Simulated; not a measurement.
# P_F in MgF2 (P4_2/mnm), charge −1

Wanted: the geometry of P_F at charge −1 in MgF2 (P4_2/mnm), and the states that it brings. We take a cell of 72 host atoms with 1 F taken out and 1 P put in.

Calculated with an electronic-structure code; plane-wave PAW DFT, PBEsol; relaxation and single points of a defect supercell at fixed charge in a uniform background.

## (1) The structure

The cell holds 72 atoms: 24 Mg, 47 F and 1 P. Its edges and angles: a = 9.279 Å, b = 9.279 Å, c = 9.191 Å, α = 90.0°, β = 90.0°, γ = 90.0°. It derives from MgF2 (space group P4_2/mnm). Nearest the centre at fractional (0.402, 0.598, 0.500): P28 at 0.00 Å, Mg25 at 1.99 Å, Mg62 at 2.00 Å, Mg68 at 2.00 Å, F48 at 2.58 Å, F29 at 2.82 Å, F15 at 2.82 Å, F35 at 2.82 Å. The cell carries charge −1.

As a file:

```xyz
72
Lattice="9.2787 0.0000 0.0000 0.0000 9.2787 0.0000 0.0000 0.0000 9.1909" Properties=species:S:1:pos:R:3 pbc="T T T"
Mg    2.3197    2.3197    1.5318
Mg    0.0000    0.0000    0.0000
F     3.2315    3.2315    0.0000
F     3.7276    0.9118    1.5318
F     1.4079    1.4079    0.0000
F     0.9118    3.7276    1.5318
Mg    2.3197    2.3197    4.5955
Mg    0.0000    0.0000    3.0636
F     3.2315    3.2315    3.0636
F     3.7276    0.9118    4.5955
F     1.4079    1.4079    3.0636
F     0.9118    3.7276    4.5955
Mg    2.3197    2.3197    7.6591
Mg    0.0000    0.0000    6.1273
F     3.2315    3.2315    6.1273
F     3.7276    0.9118    7.6591
F     1.4079    1.4079    6.1273
F     0.9118    3.7276    7.6591
Mg    2.3197    6.9591    1.5318
Mg    0.0000    4.6394    0.0000
F     3.2315    7.8709    0.0000
F     3.7276    5.5512    1.5318
F     1.4079    6.0472    0.0000
F     0.9118    8.3669    1.5318
Mg    2.3197    6.9591    4.5955
Mg    0.0000    4.6394    3.0636
F     3.2315    7.8709    3.0636
P     3.7276    5.5512    4.5955
F     1.4079    6.0472    3.0636
F     0.9118    8.3669    4.5955
Mg    2.3197    6.9591    7.6591
Mg    0.0000    4.6394    6.1273
F     3.2315    7.8709    6.1273
F     3.7276    5.5512    7.6591
F     1.4079    6.0472    6.1273
F     0.9118    8.3669    7.6591
Mg    6.9591    2.3197    1.5318
Mg    4.6394    0.0000    0.0000
F     7.8709    3.2315    0.0000
F     8.3669    0.9118    1.5318
F     6.0472    1.4079    0.0000
F     5.5512    3.7276    1.5318
Mg    6.9591    2.3197    4.5955
Mg    4.6394    0.0000    3.0636
F     7.8709    3.2315    3.0636
F     8.3669    0.9118    4.5955
F     6.0472    1.4079    3.0636
F     5.5512    3.7276    4.5955
Mg    6.9591    2.3197    7.6591
Mg    4.6394    0.0000    6.1273
F     7.8709    3.2315    6.1273
F     8.3669    0.9118    7.6591
F     6.0472    1.4079    6.1273
F     5.5512    3.7276    7.6591
Mg    6.9591    6.9591    1.5318
Mg    4.6394    4.6394    0.0000
F     7.8709    7.8709    0.0000
F     8.3669    5.5512    1.5318
F     6.0472    6.0472    0.0000
F     5.5512    8.3669    1.5318
Mg    6.9591    6.9591    4.5955
Mg    4.6394    4.6394    3.0636
F     7.8709    7.8709    3.0636
F     8.3669    5.5512    4.5955
F     6.0472    6.0472    3.0636
F     5.5512    8.3669    4.5955
Mg    6.9591    6.9591    7.6591
Mg    4.6394    4.6394    6.1273
F     7.8709    7.8709    6.1273
F     8.3669    5.5512    7.6591
F     6.0472    6.0472    6.1273
F     5.5512    8.3669    7.6591
```

Screening for the image-charge correction: ε∞ = (2.03, 2.03, 2.06), ε0 = (5.73, 5.73, 4.84), from a response run on this crystal (DFPT, PBEsol) at that run's own cell.

The cell's shortest repeat is 9.2 Å.

The total moment is held at 1 μB.

## (2) Geometry, PBEsol

Each atom starts 0.05 Å or so off its site in a random direction: a symmetric start keeps its symmetry, and would miss off-centre moves and Jahn–Teller distortions. Forces are taken at one point at (¼, ¼, ¼). The cell holds 1 electron more than the neutral one, with a uniform background that keeps it neutral on the whole. The electron count is odd, so at least one spin is unpaired; this run locks the moment at 1 μB.

Contents of qm1_M1.relax/input.yaml:

```yaml
crystal:
  lattice:
    - [4.63936861, 0.0, 0.0]
    - [0.0, 4.63936861, 0.0]
    - [0.0, 0.0, 3.06364118]
  atoms:
    - { symbol: Mg, position: [0.5, 0.5, 0.5] }
    - { symbol: Mg, position: [0.0, 0.0, 0.0] }
    - { symbol: F, position: [0.69653738, 0.69653738, 0.0] }
    - { symbol: F, position: [0.80346262, 0.19653738, 0.5] }
    - { symbol: F, position: [0.30346262, 0.30346262, 0.0] }
    - { symbol: F, position: [0.19653738, 0.80346262, 0.5] }
  supercell: [2, 2, 3]
  defects: [{ substitution: { at: 27, symbol: P } }]
total_charge: -1
basis:
  ecutwfc: 420
  xc_grid: 2
hamiltonian:
  xc: pbesol
  pseudopotentials: { kind: paw, paw: { folder: soft_1 }, xc_functional: pbe }
kpoints:
  mp_grid: { grid: [1, 1, 1], shift: [0.25, 0.25, 0.25] }
magnetization:
  spin_polarized: true
  initial_magnetization: 1
  spin_locking: { lock_magnetization: hard }
scf:
  occupations: { method: fixed }
  max_iter: 60
output:
  forces: true
  charged_corrections: { epsilon: [2.03, 2.03, 2.06], static_epsilon: [5.73, 5.73, 4.84] }
relax:
  f_tol: 0.02
  max_steps: 80
  random_displacement: { amplitude: 0.05, seed: 604 }
checkpoint:
  write: "../qm1_M1.relax.run"
  compress: false
  write_wavefunctions: true
  write_every: 100000
```

Launch:

```bash
$ dft run input.yaml --threads 4 --pin off --max-ram 15073MiB --backend cpu --events-out ev --progress --plain --runs-dir out
```

Numbers of over 12 decimals in the logs are rounded to 6 here.

The program printed:

```text
[... repeated set-up lines and file paths are left out, and long positions are rounded to six places ...]
Engine: dft, aarch64-unknown-linux-gnu
Pseudopotentials: kind: paw
Pseudopotential: Mg, paw, valence charge 10, recommended cutoff 420 eV (normal), soft_1/Mg.paw
Pseudopotential: F, paw, valence charge 7, recommended cutoff 420 eV (normal), soft_1/F.paw
Pseudopotential: P, paw, valence charge 5, recommended cutoff 420 eV (normal), soft_1/P.paw
Functional definition: PBEsol
  exchange = pbesol_x
  correlation = pbesol_c
Crystal: 72 atoms, lattice volume = 791.292 Å³
Basis set: ecut = 420 eV, 15483 PW (Γ), exchange–correlation on 128×128×128 points (8 copies of the dense FFT grid, shifted against one another)
Bands: 360, of which v1, the nominal top of the filled ones, is band 288 counted from 1 (287 counted from 0)
Symmetry: 1 space group operations
k-points: 1
Non-local potential: Mg, projectors of the file, l = 0: 3, l = 1: 2, l = 2: 1
Non-local potential: F, projectors of the file, l = 0: 2, l = 1: 2, l = 2: 1
Non-local potential: P, projectors of the file, l = 0: 2, l = 1: 2, l = 2: 1
PAW form: soft (Blöchl's): semilocal exchange-correlation on the pseudo side does not see the compensation charge
PAW frozen core: Mg, regenerated for the run's functional, and the local potential with it (the file was generated under x = pbe(κ = 0.804, μ = 0.219515), c = pbe(β = 0.066725))
PAW frozen core: F, regenerated for the run's functional, and the local potential with it (the file was generated under x = pbe(κ = 0.804, μ = 0.219515), c = pbe(β = 0.066725))
PAW frozen core: P, regenerated for the run's functional, and the local potential with it (the file was generated under x = pbe(κ = 0.804, μ = 0.219515), c = pbe(β = 0.066725))
PAW one-centre angular grid: Mg, 110 points (default); XC on 64 Gauss nodes
PAW one-centre angular grid: F, 110 points (default); XC on 64 Gauss nodes
PAW one-centre angular grid: P, 110 points (default); XC on 64 Gauss nodes
Initial density: superposition of atomic densities (chi_scale 0.1, normalization cell, long waves kept (reshape's long-wave potential 0.67 eV rms))
Starting moments: Σ|m| = 1 μB on 72 of 72 sites
Initial wavefunctions: pseudopotential atomic-orbital guess
Functional: x = pbesol(κ = 0.804, μ = 0.123457), c = pbesol(β = 0.046)
SCF iter   1: F=—  HF=-84393.522091 eV  |F-HF|=—  |Δ(HF+E_count)|=         —  Δρ=6.75e-2 (↑6.25e-2 ↓6.75e-2)  dr2=1.36e2  dr2_m=6.17e-1  M=1.000 μB ∫|m|=1.066 μB  β_m=0.30  ethr=3.10e-3  ⟨swp⟩=7.0  Hψ=2156  notcnv=0  defer=138
preconditioner: auto → Resta (q_TF=auto, 2.587 Å⁻¹)  ε∞=3.1  [insulator: Δε(μ)=0.319 eV  Ē_g=17.817 eV  n_scr=250 (ndim 8)  ℏωp=25.8 eV  f_vac=0.002  ε∞_Penn≈3.1]
spin=Collinear: Resta preconditioning applied to the charge; magnetization (m = ρ↑ − ρ↓) channel mixes plain (no charge-response kernel on spin).
SCF iter   2: F=—  HF=-84364.870173 eV  |F-HF|=—  |Δ(HF+E_count)|=    2.87e1  Δρ=3.55e-2 (↑3.44e-2 ↓3.55e-2)  dr2=3.99e1  dr2_m=2.18e-1  M=1.000 μB ∫|m|=1.096 μB  β_m=0.43  ethr=3.10e-3  ⟨swp⟩=3.0  Hψ=1307  notcnv=0  defer=140
SCF iter   3: F=—  HF=-84354.636302 eV  |F-HF|=—  |Δ(HF+E_count)|=    1.02e1  Δρ=1.53e-2 (↑1.50e-2 ↓1.53e-2)  dr2=9.21e0  dr2_m=2.85e-2  M=1.000 μB ∫|m|=1.073 μB  β_m=0.52  ethr=3.10e-3  ⟨swp⟩=2.5  Hψ=1305  notcnv=0  defer=140
SCF iter   4: F=—  HF=-84352.237734 eV  |F-HF|=—  |Δ(HF+E_count)|=    2.40e0  Δρ=4.96e-3 (↑4.96e-3 ↓4.82e-3)  dr2=1.07e0  dr2_m=6.96e-3  M=1.000 μB ∫|m|=1.102 μB  β_m=0.57  ethr=1.60e-3  ⟨swp⟩=2.5  Hψ=1193  notcnv=0  defer=137
SCF iter   5: F=—  HF=-84351.968635 eV  |F-HF|=—  |Δ(HF+E_count)|=   2.69e-1  Δρ=2.29e-3 (↑2.05e-3 ↓2.29e-3)  dr2=1.28e-1  dr2_m=4.03e-3  M=1.000 μB ∫|m|=1.087 μB  β_m=0.70  ethr=1.86e-4  ⟨swp⟩=2.5  Hψ=1078  notcnv=0  defer=141
SCF iter   6: F=—  HF=-84351.977948 eV  |F-HF|=—  |Δ(HF+E_count)|=   9.31e-3  Δρ=5.99e-4 (↑5.52e-4 ↓5.99e-4)  dr2=1.03e-2  dr2_m=2.51e-4  M=1.000 μB ∫|m|=1.075 μB  β_m=0.80  ethr=2.23e-5  ⟨swp⟩=3.0  Hψ=1073  notcnv=0  defer=141
SCF iter   7: F=—  HF=-84351.982415 eV  |F-HF|=—  |Δ(HF+E_count)|=   4.47e-3  Δρ=2.94e-4 (↑2.75e-4 ↓2.94e-4)  dr2=1.71e-3  dr2_m=1.97e-5  M=1.000 μB ∫|m|=1.070 μB  β_m=0.76  ethr=1.79e-6  ⟨swp⟩=3.0  Hψ=998  notcnv=0  defer=141
SCF iter   8: F=—  HF=-84351.984328 eV  |F-HF|=—  |Δ(HF+E_count)|=   1.91e-3  Δρ=1.13e-4 (↑9.89e-5 ↓1.13e-4)  dr2=2.83e-4  dr2_m=5.59e-6  M=1.000 μB ∫|m|=1.069 μB  β_m=0.76  ethr=2.97e-7  ⟨swp⟩=2.0  Hψ=993  notcnv=0  defer=141
SCF iter   9: F=—  HF=-84351.984387 eV  |F-HF|=—  |Δ(HF+E_count)|=   5.93e-5  Δρ=2.78e-5 (↑1.94e-5 ↓2.78e-5)  dr2=1.89e-5  dr2_m=9.66e-7  M=1.000 μB ∫|m|=1.068 μB  β_m=0.87  ethr=4.92e-8  ⟨swp⟩=2.0  Hψ=991  notcnv=0  defer=141
SCF iter  10: F=-84351.984392 eV  HF=-84351.984392 eV  |F-HF|=6.81e-7  |Δ(HF+E_count)|=   5.20e-6  Δρ=8.67e-6 (↑7.76e-6 ↓8.67e-6)  dr2=1.74e-6  dr2_m=2.80e-8  M=1.000 μB ∫|m|=1.068 μB  ethr=1.74e-9  ⟨swp⟩=3.5  Hψ=2005  notcnv=0
SCF 1 converged in 10 iterations: F = -84351.984392 eV  dr2 = 1.74e-6
  greatest PAW one-centre occupation: 1.000 electrons in one spin orbital (limit 2), on the Mg atom at site 24 (counted from 0), in its partial waves of l = 1
relax step   1: F+E_penalty+E_count = -84351.98439154 eV  Δ(F+E_penalty+E_count) = +0.000e0 eV  max|allowed force component| = 4.567e0 eV/Å  Δτ_max = 0.0000 Å  (10 SCF iters, dr2 threshold 1.00e-5 eV, accepted)
[... the SCF cycles and remarks between the steps are left out from here to the last step ...]
relax step   2: F+E_penalty+E_count = -84354.76622430 eV  Δ(F+E_penalty+E_count) = -2.782e0 eV  max|allowed force component| = 1.814e0 eV/Å  Δτ_max = 0.1948 Å  (5 SCF iters, dr2 threshold 1.00e-4 eV, accepted)
relax step   3: F+E_penalty+E_count = -84356.11845825 eV  Δ(F+E_penalty+E_count) = -1.352e0 eV  max|allowed force component| = 6.380e-1 eV/Å  Δτ_max = 0.2000 Å  (6 SCF iters, dr2 threshold 1.00e-4 eV, accepted)
relax step   4: F+E_penalty+E_count = -84356.22635778 eV  Δ(F+E_penalty+E_count) = -1.079e-1 eV  max|allowed force component| = 2.535e-1 eV/Å  Δτ_max = 0.0777 Å  (5 SCF iters, dr2 threshold 5.04e-5 eV, accepted)
relax step   5: F+E_penalty+E_count = -84356.23234566 eV  Δ(F+E_penalty+E_count) = -5.988e-3 eV  max|allowed force component| = 3.448e-2 eV/Å  Δτ_max = 0.0144 Å  (4 SCF iters, dr2 threshold 7.95e-6 eV, accepted)
relax step   6: F+E_penalty+E_count = -84356.23290423 eV  Δ(F+E_penalty+E_count) = -5.586e-4 eV  max|allowed force component| = 7.987e-3 eV/Å  Δτ_max = 0.0251 Å  (7 SCF iters, accepted)
relax step   7: F+E_penalty+E_count = -84356.23317451 eV  Δ(F+E_penalty+E_count) = -2.703e-4 eV  max|allowed force component| = 2.213e-2 eV/Å  Δτ_max = 0.0396 Å  (7 SCF iters, accepted)
relax step   8: F+E_penalty+E_count = -84356.23335453 eV  Δ(F+E_penalty+E_count) = -1.800e-4 eV  max|allowed force component| = 2.315e-2 eV/Å  Δτ_max = 0.0212 Å  (7 SCF iters, accepted)
relax step   9: F+E_penalty+E_count = -84356.23359178 eV  Δ(F+E_penalty+E_count) = -2.372e-4 eV  max|allowed force component| = 1.272e-2 eV/Å  Δτ_max = 0.0308 Å  (7 SCF iters, dr2 threshold 5.36e-7 eV, accepted)
iter 1 solved again at ethr=2.55e-12 eV; its pass at ethr=3.10e-3 eV (dr2=1.47e-8 eV) is discarded
SCF iter   1: F=—  HF=-84356.233592 eV  |F-HF|=—  |Δ(HF+E_count)|=         —  Δρ=9.22e-7 (↑8.91e-7 ↓9.22e-7)  dr2=1.48e-8  dr2_m=1.48e-10  M=1.000 μB ∫|m|=1.073 μB  β_m=0.30  ethr=2.55e-12  ⟨swp⟩=3.0  Hψ=2342  notcnv=0  defer=136
SCF iter   2: F=-84356.233592 eV  HF=-84356.233592 eV  |F-HF|=1.89e-10  |Δ(HF+E_count)|=   2.39e-9  Δρ=3.80e-7 (↑3.52e-7 ↓3.80e-7)  dr2=2.97e-9  dr2_m=8.35e-11  M=1.000 μB ∫|m|=1.073 μB  ethr=2.55e-12  ⟨swp⟩=2.0  Hψ=1303  notcnv=0
SCF 10 converged in 2 iterations: F = -84356.233592 eV  dr2 = 2.97e-9
relax step  10: F+E_penalty+E_count = -84356.23359179 eV  Δ(F+E_penalty+E_count) = -6.796e-9 eV  max|allowed force component| = 1.273e-2 eV/Å  Δτ_max = 0.0000 Å  (2 SCF iters, accepted)
NSCF: frozen V_eff on 1 k-points
the band table was solved once a step of the walk had ended and its energy, with any forces and stress, was formed, with the checks that follow a solve (2899 applications of the Hamiltonian). They found nothing against the state; [...]
SCF converged after 2 iterations
Magnetization: 1.0000 μB (288.0000 up, 287.0000 down)
Absolute magnetization: 1.0743 μB (∫|ρ↑−ρ↓|, with the PAW one-centre terms)
Spin contamination: 0.0035 ħ² per cell (⟨S²⟩ above its minimum at these occupations)
Per-site moments (μB) at R_I (Å): [(0.000138951, 0.807461), (-8.952774442817351e-7, 0.801794), (1.9476439807034427e-5, 0.822188), [... 69 left out ...]
Free energy (F): -84356.233592 eV
Harris-Foulkes:  -84356.233592 eV  (|F-HF|=1.89e-10)
Internal energy: -84356.233592 eV  (E = F + TS)
E sigma→0 (E₀):  -84356.233592 eV
Fermi energy:    7.116895 (↑ 6.868677, ↓ 7.116895) eV
--- Per-component energies (eV) ---
  E_band       = -9767.731114
  E_kinetic    = 11143.307913
  E_local      = -66382.441657  (includes V_loc(G=0)·N_el)
  E_nonlocal   = 8838.854483
  E_hartree    = 23309.303847
  E_xc         = -4316.440266
  E_vxc        = -5543.701353  (∫ρ·V_xc dr)
  E_paw        = -16818.918215  (= ΣΔE_a)
  E_vpaw       = -4442.386650  (= ΣTr[D̂ρ^β])
  E_aug_tail   = 0.029101  (compensation charges beyond the density's cutoff)
  E_ewald      = -40133.382395
  E_core_change = 3.453597  (= ΣΔE_core)
  E_smearing   = -0.000000  (= −TS)
  E_closure    = -0.000000  (closes the sum)
  E_deformation_potential = -13.025802  (in the stress; not in F)
  Σ components = -84356.233592   (vs F -84356.233592, Δ=0.00e0)
--- Forces (eV/Å), atoms counted from 1 ---
  atom   1  Mg     0.00145849     0.00292703     0.00212041
  atom   2  Mg     0.00404526    -0.00372658     0.00068056
  [... 12 atoms left out ...]
  atom  15  F      0.00055409    -0.00228245     0.00243885
  [... 9 atoms left out ...]
  atom  25  Mg     0.00684713    -0.01273194     0.00536057
  [... 2 atoms left out ...]
  atom  28  P      0.00953905    -0.00882263    -0.00351059
  atom  29  F     -0.00384925     0.00039660    -0.00163682
  [... 3 atoms left out ...]
  atom  33  F      0.00110717     0.00032015     0.00144927
  [... 1 atom left out ...]
  atom  35  F     -0.00108359     0.00015668    -0.00036248
  [... 12 atoms left out ...]
  atom  48  F      0.00097803     0.00063468     0.00036275
  [... 13 atoms left out ...]
  atom  62  Mg    -0.00908365     0.00761625     0.01009075
  [... 5 atoms left out ...]
  atom  68  Mg    -0.00666607     0.00591732    -0.01268656
  [... 2 atoms left out ...]
  atom  71  F      0.00202738    -0.00156224     0.00262680
  [... 1 atom left out ...]
  max |Σ_I F_I| component: 1.32e-5 eV/Å
--- Charged-cell corrections in eV (Makov–Payne, q = -1.000 e, ε = [5.730, 5.730, 4.840]) ---
  F (periodic)     = -84356.233592  (uncorrected; the corrections below are reported, never added to it)
  E_corr1          = +0.406973  (monopole, q²α_M/2ε̄L, of the cell on which ε is isotropic)
  F Makov-Payne    = -84355.826619  (F + E_corr1; no measured alignment; for a localised charge, not one spread in a band: unchecked)
  no potential alignment in this run, which stands beside a crystal: run the host's input off dft write-host-input, and read the two finished runs by dft place-levels (neither reads a slab, a wire or a sheet, whose cell leaves a vacuum)
--- Band table (eV) ---
  k-point 0 ↑: bands = ["-68.2993", "-68.2708", "-68.2579", "-68.2564", [... 352 left out ...] "17.9026", "17.9441", "17.9694", "18.0205"]
  k-point 0 ↓: bands = ["-68.2983", "-68.2706", "-68.2579", "-68.2564", [... 352 left out ...] "17.9204", "17.9581", "17.9900", "18.0288"]
--- Relaxed structure (10 steps of the walk, 10 accepted, 0 SCFs on fresh bases) ---
  F+E_penalty+E_count = -84356.23359179 eV   max|allowed force component| = 1.273e-2 eV/Å
  atoms:
    - { symbol: Mg, position: [0.251494, 0.246707, 0.166118] }
    - { symbol: Mg, position: [0.001400, -0.002041, 0.000172] }
    [... 12 atoms left out ...]
    - { symbol: F, position: [0.355590, 0.336454, 0.672546] }
    [... 9 atoms left out ...]
    - { symbol: Mg, position: [0.218021, 0.779499, 0.499662] }
    [... 2 atoms left out ...]
    - { symbol: P, position: [0.407990, 0.628339, 0.500946] }
    - { symbol: F, position: [0.127992, 0.668947, 0.327398] }
    [... 3 atoms left out ...]
    - { symbol: F, position: [0.320650, 0.883632, 0.676954] }
    [... 1 atom left out ...]
    - { symbol: F, position: [0.127687, 0.669137, 0.672468] }
    [... 12 atoms left out ...]
    - { symbol: F, position: [0.606235, 0.381982, 0.500223] }
    [... 13 atoms left out ...]
    - { symbol: Mg, position: [0.514858, 0.484660, 0.324048] }
    [... 5 atoms left out ...]
    - { symbol: Mg, position: [0.515497, 0.484386, 0.676921] }
    [... 2 atoms left out ...]
    - { symbol: F, position: [0.676378, 0.633453, 0.677569] }
    [... 1 atom left out ...]
```

Run time: 4 min. Hardware: 4 threads of Arm Neoverse V1, shared host; peak memory 3.2 GiB.

Step by step:

| step | energy less that of the first step (eV) | largest force component (eV/Å) |
| --- | --- | --- |
| 1 | 0.0000 | 4.5669 |
| 2 | -2.7818 | 1.8139 |
| 3 | -4.1341 | 0.6380 |
| 4 | -4.2420 | 0.2535 |
| 5 | -4.2480 | 0.0345 |
| 6 | -4.2485 | 0.0080 |
| 7 | -4.2488 | 0.0221 |
| 8 | -4.2490 | 0.0232 |
| 9 | -4.2492 | 0.0127 |
| 10 | -4.2492 | 0.0127 |

The atoms that moved most (Å, from the sites as typed, ahead of the random displacement, the mean shift of all atoms taken out):

| atom | dx | dy | dz | length |
| --- | --- | --- | --- | --- |
| F33 | -0.256 | 0.330 | 0.093 | 0.428 |
| F27 | -0.251 | 0.324 | -0.096 | 0.421 |
| Mg25 | -0.297 | 0.276 | -0.005 | 0.405 |
| F71 | 0.228 | -0.167 | 0.098 | 0.300 |
| F65 | 0.222 | -0.164 | -0.097 | 0.293 |
| P28 | 0.058 | 0.281 | 0.007 | 0.287 |
| F35 | -0.223 | 0.164 | 0.052 | 0.282 |
| F29 | -0.220 | 0.162 | -0.056 | 0.279 |

The largest force component ends at 0.0127 eV/Å, within the tolerance of 0.02 eV/Å. The energy fell by 4.25 eV, counted from the randomly displaced start.

Neighbours of P28 at the end:

| atom | distance (Å) |
| --- | --- |
| Mg25 | 2.253 |
| Mg68 | 2.323 |
| Mg62 | 2.325 |
| F48 | 2.934 |
| F71 | 2.973 |
| F65 | 2.975 |
| F33 | 2.981 |
| F27 | 2.983 |

(Continued in part 2 of 2.)

[Logs are printed without paths, hosts, clocks, repeated set-up lines and the standing remarks that a program may print on its own settings, such as how far it seeks lower states.]

[Hosts, paths, dates, database ids (printed as entryN), source tags and the programs' standing remarks are cut or masked in the printed files.]

[A defect's name tells the site on which it was built; relaxed atoms can leave that site.]

[For some hosts the program warned that the k-mesh of the response run may be too coarse for force constants and the static dielectric constant; such warnings are not shown here.]
